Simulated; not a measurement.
**Predicting a coupling of MnO in Pmmn, not its usual structure from a short series in U**

One exchange coupling of MnO in Pmmn, not its usual structure was computed for several values of U. Fit a simple law to all rows but one, and predict the row left out.

Calculated with an electronic-structure code; PBEsol with U = 4 eV on Mn d; plane-wave spin-polarised DFT, collinear, default PAW files, exchange couplings from one run's states.

In doubt: warnings of the run leave room for a lower electronic state (in some of the runs), so energies may not be the lowest and differences between runs may mislead.

### Step 1. The starting structure

It takes space group Pmmn (No. 59, orthorhombic). Conventional cell: a = 3.155 Å, b = 4.397 Å, c = 3.097 Å, α = 90.00°, β = 90.00°, γ = 90.00°. Nearest to Mn lie 6 O at 2.19 to 2.23 Å. O has 6 Mn at 2.19 to 2.23 Å nearest. Farther neighbours and most contacts between anions are not listed.

### Step 2. The reference run

File input.yaml:

```yaml
crystal:
  lattice:
    - [3.1546052866, 0.0, 0.0]
    - [0.0, 4.39705891, 0.0]
    - [0.0, 0.0, 6.1931873116]
  atoms:
    - { symbol: Mn, position: [0.0, 0.5, 0.63585608], spin: 4.2 }
    - { symbol: Mn, position: [0.5, 0.0, 0.36414392], spin: 4.2 }
    - { symbol: Mn, position: [0.0, 0.5, 0.13586073], spin: -4.2 }
    - { symbol: Mn, position: [0.5, 0.0, 0.86413927], spin: -4.2 }
    - { symbol: O, position: [0.5, 0.5, 0.88185446] }
    - { symbol: O, position: [0.0, 0.0, 0.61807237] }
    - { symbol: O, position: [0.5, 0.5, 0.38192763] }
    - { symbol: O, position: [0.0, 0.0, 0.11814554] }
magnetization:
  spin_polarized: true
kpoints:
  mp_grid: { grid: [8, 6, 4] }
  band_path:
    path:
      - [0.0, 0.0, 0.0]
      - [0.5, 0.0, 0.0]
      - [0.5, 0.5, 0.0]
      - [0.0, 0.5, 0.0]
      - [0.0, 0.0, 0.0]
      - [0.0, 0.0, 0.5]
      - [0.5, 0.0, 0.5]
    npoints: 11
hamiltonian:
  xc: pbesol
  hubbard:
    sites: [{ species: Mn, l: d, u_eff: 4.0, starting_ns: occupation_matrices }]
    projectors: ortho-atomic
scf:
  occupations: { method: fermi_dirac, width: 0.05 }
  lower_state_search: "off"
output:
  write_bands: true
  eigenstates:
    nscf_kmesh: { grid: [8, 6, 4] }
    top_band: c63
    exchange_couplings: { magnetic: [{ species: Mn }] }
checkpoint:
  read: ground.run
```

The run is started by

```sh
$ dft run input.yaml --threads 8 --pin off --max-ram 15360MiB --backend cpu --events-out ev --progress --plain --runs-dir out
```

Numbers of over 12 decimals in the logs are rounded to 6 here.

Log:

```text
[...]
k-point 1 ↑: bands = [... 38 lower, 10.3682, 10.6218, 11.6226, 11.8698, 14.5717, 15.9815, 16.5335, 16.6766, ... 15 higher]
  k-point 2 ↑: bands = [... 38 lower, 10.3711, 10.7138, 11.7526, 12.0959, 15.7501, 15.9284, 15.9472, 16.4852, ... 15 higher]
  k-point 59 ↓: bands = [... 38 lower, 11.5637, 11.5637, 12.5905, 12.5905, 16.7264, 16.7264, 16.9149, 16.9149, ... 15 higher]
Occupation matrices written to <dir>
[key lines of the parts left out:]
SCF converged after 12 iterations
Magnetization: -0.0000 μB (42.0000 up, 42.0000 down)
Free energy (F): -17714.619752 eV
Fermi energy:    13.270818 eV
```

Wall time 3.7 min (8 threads of Arm Neoverse V2, shared host); peak memory 1.9 GiB.

The state is antiferromagnetic, the couplings are taken by the formula for constrained moments, and E = −Σ J_ij e_i·e_j over ordered pairs of unit vectors. The series follows the Mn–Mn pairs at 3.05 Å that are the strongest in this run. The other runs read the same saved state with another U_eff and converge it again.

### Step 3. The series

| U (eV) | J (meV) | mean-field temperature (K) | largest moment (μB) | cheapest rotation on the mesh | gap |
| --- | --- | --- | --- | --- | --- |
| 0 | -11.53 | 435 | 4.01 | negative | open |
| 2.4 | ? | ? | ? | ? | ? |
| 4 | -5.798 | 202 | 4.20 | negative | open |
| 5.6 | -4.768 | 162 | 4.24 | not negative | open |

The cheapest rotation is the lowest energy of a small turn of the moments; a negative one marks a state that is not the lowest by its couplings. Wanted: J at U = 2.4 eV.

### Step 4. The fit

As a first guess: antiferromagnetic exchange by virtual hops, direct or through an anion, goes as t²/(U + Δ) in its simplest form, with a hopping t and an offset Δ that U does not change. Then 1/|J| is a straight line in U: 1/|J| = a + b U.

| x = U | y = 1/\|J\| | x − x̄ | y − ȳ | fit |
| --- | --- | --- | --- | --- |
| 0 | 0.08673 | -3.20 | -0.0696 | 0.08635 |
| 4 | 0.1725 | 0.800 | 0.0162 | 0.1738 |
| 5.6 | 0.2097 | 2.4 | 0.0534 | 0.2088 |

With x̄ = 3.200 and ȳ = 0.1563, least squares gives b = Σ(x − x̄)(y − ȳ)/Σ(x − x̄)² = 0.02186 and a = ȳ − b x̄ = 0.08635. At x = 2.4 the line gives y = 0.1388, so J = -7.20 meV.

### Step 5. Summary of results

* J predicted by the fit: -7.20 meV
* J of the withheld run: -7.33 meV
* mean-field temperature of the withheld run: 264 K
* largest moment of the withheld run: 4.15 μB
* its cheapest rotation and gap: negative, open

What this shows: The fit predicts -7.20 meV, and the withheld run gave -7.33 meV: a miss of 1.8 %. The line holds the rows used within 1 % of J. No offset Δ is read from this fit. In 3 of the 4 runs the program gave no Tyablikov temperature (state not lowest). Where the cheapest rotation is negative the state is not the lowest by its own couplings, or nearly so, and the mean-field temperature can be that of another order; the fit is made on J alone.

What this leaves open: Leaving out the upper third of the empty bands moves the rigid couplings by up to 4.0 % in these runs, a measure of how firm the rows are. Temperatures are mean-field values for classical spins, which lie above the model's own transition. Against total energies, these couplings put the other orders at 7.6 meV («antiferro q=(0,1/2,0) +−+−−+−+», self-consistent 5.4), 26 meV («antiferro q=(0,1/2,0) +−+−+−−+», self-consistent 24), 27 meV («antiferro +−+−», self-consistent 30), 34 meV («antiferro +−−+», self-consistent 30) and 88 meV («ferro ++++», self-consistent 89) a magnetic atom above «antiferro ++−−» (free energies at a smearing of 0.05 eV; pairs out to 8.1 Å, the last 1 Å of which moves the sums by up to 0.11 meV; q in fractions of the reciprocal vectors of the smallest cell). The cell is a computed entry of a database, at its computed volume; whether it is the phase that this substance takes at low temperature was not checked, so the results belong to this structure alone. The program's own search for lower states was off in the run that this rests on.

[Logs and program files are shortened in this print: banners, set-up blocks, solver, clock and traceback lines can be left out without a mark of their own.]

[Logs are printed without paths, hosts, clocks, repeated set-up lines and the standing remarks that a program may print on its own settings, such as how far it seeks lower states.]

[Hosts, paths, dates, database ids (printed as entryN), source tags and the programs' standing remarks are cut or masked in the printed files.]

[Where a cell is said to come from a database of computed structures, the database is the Materials Project.]
